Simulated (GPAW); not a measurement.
## Core-hole calculation of the S K edge in K2S (Cmcm)

What does one-electron theory with a core hole give for the S K edge of K2S (Cmcm)?

Main program and level: GPAW 26.7.0; X-ray absorption from dipole matrix elements to empty bands, plane-wave PAW RPBE.

## (1) The starting structure

It takes space group Cmcm (No. 63, orthorhombic). The conventional cell has a = 5.094 Å, b = 8.772 Å, c = 6.529 Å, α = 90.00°, β = 90.00°, γ = 90.00°. Nearest to K lie 8 K at 3.26 to 3.42 Å and 6 S at 3.33 to 3.41 Å. Nearest to K lie 5 S at 2.77 to 3.26 Å. Nearest to S lie 11 K at 2.77 to 3.41 Å. Farther neighbours and most contacts between anions are not listed.

As a file:

```xyz
6
Lattice="2.5470 -4.3858 0.0000 2.5470 4.3858 0.0000 0.0000 0.0000 6.5294" Properties=species:S:1:pos:R:3 pbc="T T T"
K     0.0000    0.0000    3.2647
K     0.0000    0.0000    0.0000
K     2.5470   -1.3771    4.8971
K     2.5470    1.3771    1.6323
S     2.5470    1.3947    4.8971
S     2.5470   -1.3947    1.6323
```

## (2) Ground state of the crystal

The ground state comes first: it tells whether the system has a gap, which decides how the excited electron is treated.

scf.py

```python
import numpy as np
from ase import Atoms
from ase.parallel import parprint, paropen
from gpaw import GPAW, PW, FermiDirac, Mixer, MixerDif, setup_paths
from gpaw.test import gen
setup_paths.insert(0, '.')
gen('S', name='nch1s', xcname='RPBE', corehole=(1, 0, 0), write_xml=True)
from gpaw.mpi import world
world.barrier()

atoms = Atoms('K4S2',
    cell=[[2.54698, -4.3858, 0],
     [2.54698, 4.3858, 0],
     [0, 0, 6.5294]],
    scaled_positions=[[0, 0, 0.5],
     [0, 0, 0],
     [0.657, 0.343, 0.75],
     [0.343, 0.657, 0.25],
     [0.341, 0.659, 0.75],
     [0.659, 0.341, 0.25]],
    pbc=True)
atoms.calc = calc = GPAW(legacy_gpaw=True, mode=PW(430), xc='RPBE', setups={4: 'nch1s'},
    kpts={'size': (6, 6, 4), 'gamma': True}, occupations=FermiDirac(0.05),
    charge=0, mixer=Mixer(0.1, 5, 50), maxiter=150,
    convergence={'density': 0.0001}, txt='scf.txt')
energy = atoms.get_potential_energy() + calc.get_reference_energy()
ef = calc.get_fermi_level()
out = dict(energy=energy, fermi=ef, forces=atoms.get_forces().tolist())
parprint(f'all-electron energy {energy:.4f} eV, Fermi level {ef:.4f} eV')
ev = np.array([[calc.get_eigenvalues(k, s) for k in range(len(calc.get_ibz_k_points()))] for s in range(calc.get_number_of_spins())])
out['homo'], out['lumo'], out['counts'] = ev[ev < ef].max(), ev[ev > ef].min(), sorted(set((ev < ef).sum((0, 2)).tolist()))
out['filled'] = (ev[:, 0] < ef).sum(1).tolist()
import json
with paropen('out.json', 'w') as f:
    json.dump(out, f)
```

Launch:

```
> OMP_NUM_THREADS=1 mpirun -n 4 gpaw python scf.py
```

Numbers of over 12 decimals in the logs are rounded to 6 here.

Output:

```text
Input parameters:
  convergence: {density: 0.0001}
  kpts: {gamma: True,
         size: (6, 6, 4)}
  maxiter: 150
  mixer: {backend: pulay,
          beta: 0.1,
          method: separate,
          nmaxold: 5,
          weight: 50}
  mode: {ecut: 430.0,
         name: pw}
  occupations: {fixmagmom: False,
                name: fermi-dirac,
                width: 0.05}
  setups: {4: nch1s}
  xc: RPBE

Initialize ...

[... PAW data sets ...]

Reference energy: -87269.468073  # eV

Spin-paired calculation

[... convergence settings ...]
Symmetries present (total): 2
  [... symmetry matrices ...]

144 k-points: 6 x 6 x 4 Monkhorst-Pack grid + [1/12,1/12,1/8]
47 k-points in the irreducible part of the Brillouin zone
       k-points in crystal coordinates                weights
   0:     0.00000000    0.00000000    0.00000000          1/144
   1:     0.00000000    0.00000000    0.25000000          2/144
   2:     0.00000000    0.00000000    0.50000000          1/144
   3:     0.16666667   -0.16666667   -0.25000000          2/144
   4:     0.16666667   -0.16666667    0.00000000          2/144
   5:     0.16666667   -0.16666667    0.25000000          2/144
   6:     0.16666667   -0.16666667    0.50000000          2/144
   7:     0.16666667    0.00000000   -0.25000000          4/144
   8:     0.16666667    0.00000000    0.00000000          4/144
   9:     0.16666667    0.00000000    0.25000000          4/144
          ...
  46:     0.50000000    0.50000000    0.50000000          1/144

Wave functions: Plane wave expansion
  Cutoff energy: 430.000 eV
  Number of coefficients (min, max): 2927, 2982
  Pulay-stress correction: 0.000000 eV/Ang^3 (de/decut=0.000000)
  Using FFTW library
  Wavefunction extrapolation:
    Improved wavefunction reuse through dual PAW basis

Occupation numbers: Fermi-Dirac:
  width: 0.0500  # eV

Eigensolver
   Davidson(niter=2)

Densities:
  Coarse grid: 25*25*32 grid
  Fine grid: 50*50*64 grid
  Total Charge: 0.000000

Density mixing:
  Method: separate
  Backend: pulay
  Linear mixing parameter: 0.1
  old densities: 5
  Width of damping distribution: 1.1
  Damping of long wavelength oscillations: 50

[... Hamiltonian set-up ...]
Number of atoms: 6
Number of atomic orbitals: 28
Number of bands in calculation: 28
Number of valence electrons: 48
Bands to converge: occupied

... initialized

Initializing position-dependent things.

Density initialized from atomic densities
Creating initial wave functions:
  28 bands from LCAO basis set

               S
             K
        K

               K
             S

        K

Atomic positions and initial magnetic moments

Positions:
   0 K      0.000000    0.000000    3.264700    ( 0.0000,  0.0000,  0.0000)
   1 K      0.000000    0.000000    0.000000    ( 0.0000,  0.0000,  0.0000)
   2 K      2.546980   -1.377141    4.897050    ( 0.0000,  0.0000,  0.0000)
   3 K      2.546980    1.377141    1.632350    ( 0.0000,  0.0000,  0.0000)
   4 S      2.546980    1.394684    4.897050    ( 0.0000,  0.0000,  0.0000)
   5 S      2.546980   -1.394684    1.632350    ( 0.0000,  0.0000,  0.0000)

Unit cell:
           periodic     x           y           z      points  spacing
  1. axis:    yes    2.546980   -4.385800    0.000000    25     0.1762
  2. axis:    yes    2.546980    4.385800    0.000000    25     0.1762
  3. axis:    yes    0.000000    0.000000    6.529400    32     0.2040

  Lengths:   5.071720   5.071720   6.529400
  Angles:   90.000000  90.000000 119.709678

Effective grid spacing dv^(1/3) = 0.1939

iter:   1   -19.303614
iter:   2   -18.226415   -1.39  -1.12
iter:   3   -16.708589   -1.06  -1.21
iter:   4   -16.677190   -1.87  -1.45
iter:   5   -16.725814   -2.35  -1.55
iter:   6   -16.720169   -2.04  -2.01
iter:   7   -16.698937   -3.26  -2.23
iter:   8   -16.694037   -3.66  -2.43
iter:   9   -16.695417c  -4.64  -2.82
iter:  10   -16.693971c  -3.99  -2.81
iter:  11   -16.693989c  -5.25  -3.96
iter:  12   -16.693987c  -6.24  -3.90
iter:  13   -16.693991c  -7.04  -4.03c
iter:  14   -16.693994c  -6.37  -4.26c
iter:  15   -16.693991c  -6.41  -4.03c
iter:  16   -16.693992c  -6.86  -4.37c
iter:  17   -16.693992c  -7.52c -4.41c

Converged after 17 iterations.

Dipole moment: (0.000000, 0.000000, 0.000000) |e|*Ang

Energy contributions relative to reference atoms: (reference = -87269.468073)

Kinetic:        +23.372698
Potential:      -11.786153
External:        +0.000000
XC:             -25.649042
Entropy (-ST):   -0.000000
Local:           -2.631495
SIC:             +0.000000
--------------------------
Free energy:    -16.693992
Extrapolated:   -16.693992

Showing only first 2 kpts
 Kpt  Band  Eigenvalues  Occupancy
  0    22      3.65694    2.00000
  0    23      4.23851    2.00000
  0    24      7.28804    0.00000
  0    25      8.57214    0.00000

  1    22      3.55271    2.00000
  1    23      3.76999    2.00000
  1    24      7.75566    0.00000
  1    25      8.90415    0.00000

Fermi level: 5.30474

Gap: 3.050 eV
Transition (v -> c):
  (s=0, k=0, n=23, [0.00, 0.00, 0.00]) -> (s=0, k=0, n=24, [0.00, 0.00, 0.00])
No difference between direct/indirect transitions

Forces in eV/Ang:
  0 K     0.00000   -0.00000   -0.00000
  1 K     0.00000   -0.00000    0.00000
  2 K     0.00000   -0.77377    0.00000
  3 K     0.00000    0.77377   -0.00000
  4 S     0.00000    0.74634   -0.00000
  5 S     0.00000   -0.74634    0.00000
Scalar-relativistic atomic RPBE calculation for S (Sulfur, Z=16)
Core hole in 1s state (1s occupation: 2.0)
450 radial gridpoints.
|------------------------------------------------|
|------------------------------------------------|
[... the atom generator's iteration count ...]

Energy contributions:
-------------------------
Kinetic:     +400.615975
XC:           -25.608948
Potential:   -774.156036
-------------------------
Total:       -399.149009

state      eigenvalue         ekin         rmax
-----------------------------------------------
1s^2.0 :   -88.423122   122.309813        0.063
2s^2.0 :    -7.785545    18.591608        0.388
2p^6.0 :    -5.750135    17.635955        0.326
3s^2.0 :    -0.633813     2.700856        1.416
3p^4.0 :    -0.256918     1.898922        1.609
-----------------------------------------------
(units: Bohr and Hartree)

Generating PAW setup
Kinetic energy of the core from tauc = 388.714294
Cutoffs:
rc(s)=1.840
rc(p)=1.850
rc(d)=1.700
rc(vbar)=1.720
rc(comp)=1.430
rc(nct)=1.850

Kinetic energy of the core states: 387.618574
Charge: 0.0
Core electrons: 10.0
Valence electrons: 6.0
Pseudo-core charge: 0.058358
Shape function alpha=4.890
Pseudo-electron charge 6.447020
state    eigenvalue         norm
--------------------------------
3s(2) :    -0.633813     1.192340
*s    :     0.366187
3p(4) :    -0.256918     1.000995
*p    :     0.743082
*d    :     0.000000
--------------------------------

Diagonalizing with gridspacing h=0.050

state   all-electron     PAW
-------------------------------
3s:      -0.633813    -0.634425
3p:      -0.256918    -0.257329
*d:                    0.041077
*f:                    0.073908
-------------------------------
all-electron energy -87286.1621 eV, Fermi level 5.3047 eV
```

The job ended after 18 s (4 MPI ranks of Arm Neoverse V2, shared host; peak memory 0.21 GiB).

The mesh shows a gap of 3.05 eV, so the hole is first treated in a charged cell, without the excited electron.

## (3) Spectrum without a core hole, S atom 5

This cheap baseline ignores the attraction of the hole: it shows the absorber's empty states as they are in the ground state. The data set with a hole of occupation 0 only carries the core orbital.

The absorber has 1 K at 2.77 Å, 2 K at 3.02 Å, 6 K at 3.26 to 3.33 Å and 2 K at 3.41 Å (11-fold, site symmetry m2m).

xas.py

```python
import numpy as np
from ase import Atoms
from ase.parallel import parprint, paropen
from gpaw import GPAW, PW, FermiDirac, Mixer, MixerDif, setup_paths
from gpaw.test import gen
setup_paths.insert(0, '.')
gen('S', name='nch1s', xcname='RPBE', corehole=(1, 0, 0), write_xml=True)
from gpaw.mpi import world
world.barrier()

atoms = Atoms('K4S2',
    cell=[[2.54698, -4.3858, 0],
     [2.54698, 4.3858, 0],
     [0, 0, 6.5294]],
    scaled_positions=[[0, 0, 0.5],
     [0, 0, 0],
     [0.657, 0.343, 0.75],
     [0.343, 0.657, 0.25],
     [0.341, 0.659, 0.75],
     [0.659, 0.341, 0.25]],
    pbc=True)
atoms.calc = calc = GPAW(legacy_gpaw=True, mode=PW(430), xc='RPBE', setups={4: 'nch1s'},
    kpts={'size': (6, 6, 4), 'gamma': True}, occupations=FermiDirac(0.02),
    charge=0, mixer=Mixer(0.1, 5, 50), maxiter=150,
    convergence={'density': 0.0001}, txt='scf.txt')
energy = atoms.get_potential_energy() + calc.get_reference_energy()
ef = calc.get_fermi_level()
out = dict(energy=energy, fermi=ef, forces=atoms.get_forces().tolist())
parprint(f'all-electron energy {energy:.4f} eV, Fermi level {ef:.4f} eV')
ev = np.array([[calc.get_eigenvalues(k, s) for k in range(len(calc.get_ibz_k_points()))] for s in range(calc.get_number_of_spins())])
out['homo'], out['lumo'], out['counts'] = ev[ev < ef].max(), ev[ev > ef].min(), sorted(set((ev < ef).sum((0, 2)).tolist()))
out['filled'] = (ev[:, 0] < ef).sum(1).tolist()

from ase.units import Ha
from gpaw.xas import dipole_matrix_elements
nb = int(calc.get_number_of_electrons() / 2) + 90
top, nb = nb, nb + 8 + nb // 12
nscf = calc.fixed_density(kpts={'size': (5, 5, 4), 'gamma': True}, nbands=nb,
    convergence={'bands': top, 'eigenstates': 1e-5}, maxiter=60, txt='nscf.txt')
cell = atoms.cell.array
ops = [cell.T @ U.T @ np.linalg.inv(cell.T) for U in nscf.wfs.kd.symmetry.op_scc]
filled = [24]  # bands filled in the ground state, by spin
E = np.arange(-25, 34, 0.1)
fwhm = np.interp(E, [4, 25], [0.9, 3.5])
Y, X, zero, highest = 0, 0, 1e9, 1e9
for spin in range(nscf.get_number_of_spins()):
    wfs = nscf.wfs
    A = dipole_matrix_elements(wfs.setups[4])
    eps = np.zeros((wfs.kd.nibzkpts, nb))
    d = np.zeros((3, A.shape[1], wfs.kd.nibzkpts, nb), complex)
    for kpt in wfs.kpt_u:
        if kpt.s == spin and 4 in kpt.P_ani:
            eps[kpt.k] = kpt.eps_n * Ha
            d[:, :, kpt.k] = (kpt.weight * wfs.nspins / 2) ** 0.5 * np.inner(A, kpt.P_ani[4])
    world.sum(eps)
    world.sum(d)
    T = np.einsum('amkn,bmkn->abkn', d, d.conj()).real
    T = sum(np.einsum('ai,ijkn,bj->abkn', R, T, R) for R in ops) / len(ops)
    empty = np.ones_like(eps, bool) & (np.arange(nb) >= filled[spin])
    zero, highest = min(zero, eps[empty].min()), min(highest, eps[:, top - 1].min())
    lines = [(eps, T, empty)] if spin == 0 else lines + [(eps, T, empty)]
for eps, T, empty in lines:
    f = np.einsum('aakn->akn', T).reshape(3, -1)
    x = eps.ravel() - zero
    w = np.interp(x, E, fwhm) / 2.35482
    g = np.exp(-0.5 * ((E[:, None] - x) / w) ** 2) / (w * (2 * np.pi) ** 0.5)
    Y = Y + (f * empty.ravel()) @ g.T
    X = X + (f * ~empty.ravel()) @ g.T
out.update(E=E.round(2).tolist(), xas=Y.tolist(), xes=X.tolist(), zero=zero, valid=highest - zero, nk=len(eps), nb=nb)
for i in range(0, len(E), 10):
    parprint(f'{E[i]:7.2f}', *(f'{v:10.3e}' for v in Y[:, i]))
import json
with paropen('out.json', 'w') as f:
    json.dump(out, f)
```

Launch:

```
> OMP_NUM_THREADS=1 mpirun -n 4 gpaw python xas.py
```

Output:

```text
Input parameters:
  convergence: {density: 0.0001}
  kpts: {gamma: True,
         size: (6, 6, 4)}
  maxiter: 150
  mixer: {backend: pulay,
          beta: 0.1,
          method: separate,
          nmaxold: 5,
          weight: 50}
  mode: {ecut: 430.0,
         name: pw}
  occupations: {fixmagmom: False,
                name: fermi-dirac,
                width: 0.02}
  setups: {4: nch1s}
  xc: RPBE

Initialize ...

[...]
*p    :     0.743082
*d    :     0.000000
--------------------------------

Diagonalizing with gridspacing h=0.050

state   all-electron     PAW
-------------------------------
3s:      -0.633813    -0.634425
3p:      -0.256918    -0.257329
*d:                    0.041077
*f:                    0.073908
-------------------------------
all-electron energy -87286.1621 eV, Fermi level 4.9047 eV
[...]
32.00  1.825e-06  2.196e-06  1.979e-06
  33.00  1.730e-06  2.031e-06  1.832e-06
[key lines of the parts left out:]
Converged after 17 iterations.
Dipole moment: (0.000000, 0.000000, 0.000000) |e|*Ang
Free energy:    -16.693992
Fermi level: 4.90473
```

It took 66 s on 4 MPI ranks; peak memory 0.34 GiB.

The S K spectrum, S atom 5, no core hole (energy from the lowest empty level; intensity scaled to a mean of 1 over the first 20 eV; polarised curves are means over the symmetry-equivalent atoms):

```
E (eV)  isotropic  ε ∥ x  ε ∥ y  ε ∥ z
  -2.0       0.00   0.00   0.00   0.00
  -1.4       0.00   0.00   0.00   0.00
  -0.8       0.00   0.00   0.00   0.00
  -0.2       0.01   0.01   0.01   0.00
   0.4       0.12   0.14   0.19   0.02
   1.0       0.35   0.44   0.50   0.10
   1.6       0.52   0.54   0.57   0.43
   2.2       0.85   0.86   0.86   0.81
   2.8       0.92   0.84   0.91   1.02
   3.4       1.38   1.25   1.37   1.51
   4.0       1.72   1.89   1.67   1.60
   4.6       1.98   2.08   1.56   2.29
   5.2       1.83   1.48   0.93   3.08
   5.8       1.52   1.37   0.77   2.44
   6.4       1.61   1.98   1.13   1.73
   7.0       1.59   2.20   1.64   0.94
   7.6       1.42   1.67   2.04   0.55
   8.2       1.16   1.07   1.85   0.57
   8.8       0.86   0.73   1.24   0.61
   9.4       0.65   0.56   0.80   0.57
  10.0       0.56   0.48   0.62   0.56
  10.6       0.55   0.48   0.58   0.60
  11.2       0.58   0.54   0.63   0.59
  11.8       0.65   0.64   0.75   0.56
  12.4       0.73   0.74   0.86   0.59
  13.0       0.78   0.76   0.89   0.68
  13.6       0.79   0.76   0.87   0.76
  14.2       0.83   0.79   0.86   0.83
  14.8       0.90   0.85   0.92   0.92
  15.4       0.96   0.90   0.98   1.02
  16.0       1.00   0.92   0.99   1.09
  16.6       0.99   0.92   0.94   1.10
  17.2       0.97   0.95   0.88   1.09
  17.8       0.98   1.02   0.85   1.07
  18.4       1.03   1.13   0.86   1.09
  19.0       1.11   1.23   0.92   1.18
  19.6       1.18   1.28   1.00   1.28
  20.2       1.21   1.27   1.04   1.33
  20.8       1.19   1.20   1.05   1.30
  21.4       1.12   1.12   1.03   1.21
  22.0       1.05   1.04   1.00   1.10
  22.6       0.99   0.98   0.98   1.01
  23.2       0.94   0.93   0.95   0.95
  23.8       0.91   0.89   0.92   0.90
  24.4       0.87   0.86   0.90   0.86
  25.0       0.85   0.86   0.88   0.82
  25.6       0.84   0.87   0.89   0.77
  26.2       0.84   0.89   0.91   0.73
  26.8       0.85   0.91   0.95   0.69
  27.4       0.86   0.91   0.99   0.68
  28.0       0.87   0.90   1.02   0.69
  28.6       0.88   0.89   1.04   0.70
```

Main maxima below 24 eV (height): 4.8 eV (2.01), 6.7 eV (1.63) and 20.2 eV (1.21). A K edge sees empty p states on the absorber.

The same matrix elements for filled bands give the S K emission of S atom 5 (ground-state approximation; energy from the lowest empty level, largest value 1):

```
E (eV)  emission
-24.00      0.00
-23.25      0.00
-22.50      0.00
-21.75      0.00
-21.00      0.00
-20.25      0.00
-19.50      0.00
-18.75      0.00
-18.00      0.00
-17.25      0.00
-16.50      0.00
-15.75      0.00
-15.00      0.00
-14.25      0.00
-13.50      0.00
-12.75      0.00
-12.00      0.00
-11.25      0.00
-10.50      0.00
 -9.75      0.00
 -9.00      0.00
 -8.25      0.00
 -7.50      0.00
 -6.75      0.00
 -6.00      0.00
 -5.25      0.05
 -4.50      0.56
 -3.75      0.97
 -3.00      0.17
 -2.25      0.00
 -1.50      0.00
 -0.75      0.00
  0.00      0.00
  0.75      0.00
  1.50      0.00
  2.25      0.00
  3.00      0.00
```

Emission maxima: -3.8 eV (1.00).

## (4) Reference energy of the supercell

The photon energy needs a difference of total energies, so the cell and mesh of the coming hole run are first run without a hole.

scf.py: that of step 2 with these lines changed.

```diff
@@ -10,15 +10,27 @@
 
-atoms = Atoms('K4S2',
-    cell=[[2.54698, -4.3858, 0],
-     [2.54698, 4.3858, 0],
-     [0, 0, 6.5294]],
-    scaled_positions=[[0, 0, 0.5],
+atoms = Atoms('K12S6',
+    cell=[[2.54698, 4.3858, -6.5294],
+     [2.54698, -4.3858, -6.5294],
+     [-5.09396, 0, -6.5294]],
+    scaled_positions=[[0.83333333, 0.83333333, 0.83333333],
+     [0.16666667, 0.16666667, 0.16666667],
+     [0.5, 0.5, 0.5],
      [0, 0, 0],
-     [0.657, 0.343, 0.75],
-     [0.343, 0.657, 0.25],
-     [0.341, 0.659, 0.75],
-     [0.659, 0.341, 0.25]],
+     [0.33333333, 0.33333333, 0.33333333],
+     [0.66666667, 0.66666667, 0.66666667],
+     [0.75966667, 0.07366667, 0.41666667],
+     [0.093, 0.407, 0.75],
+     [0.42633333, 0.74033333, 0.08333333],
+     [0.24033333, 0.92633333, 0.58333333],
+     [0.57366667, 0.25966667, 0.91666667],
+     [0.907, 0.593, 0.25],
+     [0.07566667, 0.75766667, 0.41666667],
+     [0.409, 0.091, 0.75],
+     [0.74233333, 0.42433333, 0.08333333],
+     [0.92433333, 0.24233333, 0.58333333],
+     [0.25766667, 0.57566667, 0.91666667],
+     [0.591, 0.909, 0.25]],
     pbc=True)
-atoms.calc = calc = GPAW(legacy_gpaw=True, mode=PW(430), xc='RPBE', setups={4: 'nch1s'},
-    kpts={'size': (6, 6, 4), 'gamma': True}, occupations=FermiDirac(0.05),
+atoms.calc = calc = GPAW(legacy_gpaw=True, mode=PW(430), xc='RPBE', setups={12: 'nch1s'},
+    kpts={'size': (3, 3, 3), 'gamma': True}, occupations=FermiDirac(0.02),
     charge=0, mixer=Mixer(0.1, 5, 50), maxiter=150,
```

Launch:

```
> OMP_NUM_THREADS=1 mpirun -n 4 gpaw python scf.py
```

Output:

```text
Input parameters:
  convergence: {density: 0.0001}
  kpts: {gamma: True,
         size: (3, 3, 3)}
  maxiter: 150
  mixer: {backend: pulay,
          beta: 0.1,
          method: separate,
          nmaxold: 5,
          weight: 50}
  mode: {ecut: 430.0,
         name: pw}
  occupations: {fixmagmom: False,
                name: fermi-dirac,
                width: 0.02}
  setups: {12: nch1s}
  xc: RPBE

Initialize ...

[...]
3s(2) :    -0.633813     1.192340
*s    :     0.366187
3p(4) :    -0.256918     1.000995
*p    :     0.743082
*d    :     0.000000
--------------------------------

Diagonalizing with gridspacing h=0.050

state   all-electron     PAW
-------------------------------
3s:      -0.633813    -0.634425
3p:      -0.256918    -0.257329
*d:                    0.041077
*f:                    0.073908
-------------------------------
all-electron energy -261858.4887 eV, Fermi level 4.9048 eV
[key lines of the parts left out:]
Converged after 17 iterations.
Dipole moment: (-0.000000, -0.000000, 0.000000) |e|*Ang
Free energy:    -50.085148
Fermi level: 4.90481
```

Wall time 86 s (4 MPI ranks); peak memory 0.38 GiB.

Reference energy: -261858.489 eV with the cores included.

(Continued in part 2 of 3.)

[Banner, clock and machine lines of the logs are left out without a mark of their own.]

[Logs are printed without paths, hosts, clocks, repeated set-up lines and the standing remarks that a program may print on its own settings, such as how far it seeks lower states.]

[Hosts, paths, dates, database ids (printed as entryN), source tags and the programs' standing remarks are cut or masked in the printed files.]

[Lists of maxima count a maximum above −3 eV only where it reaches 4 % of the highest in the window and stands out from its surroundings by 2 % of it (1.5 % where it reaches 55 %); shoulders and weaker maxima are passed over, and of the rest the first, up to two pre-edge ones and the few strongest are named.]
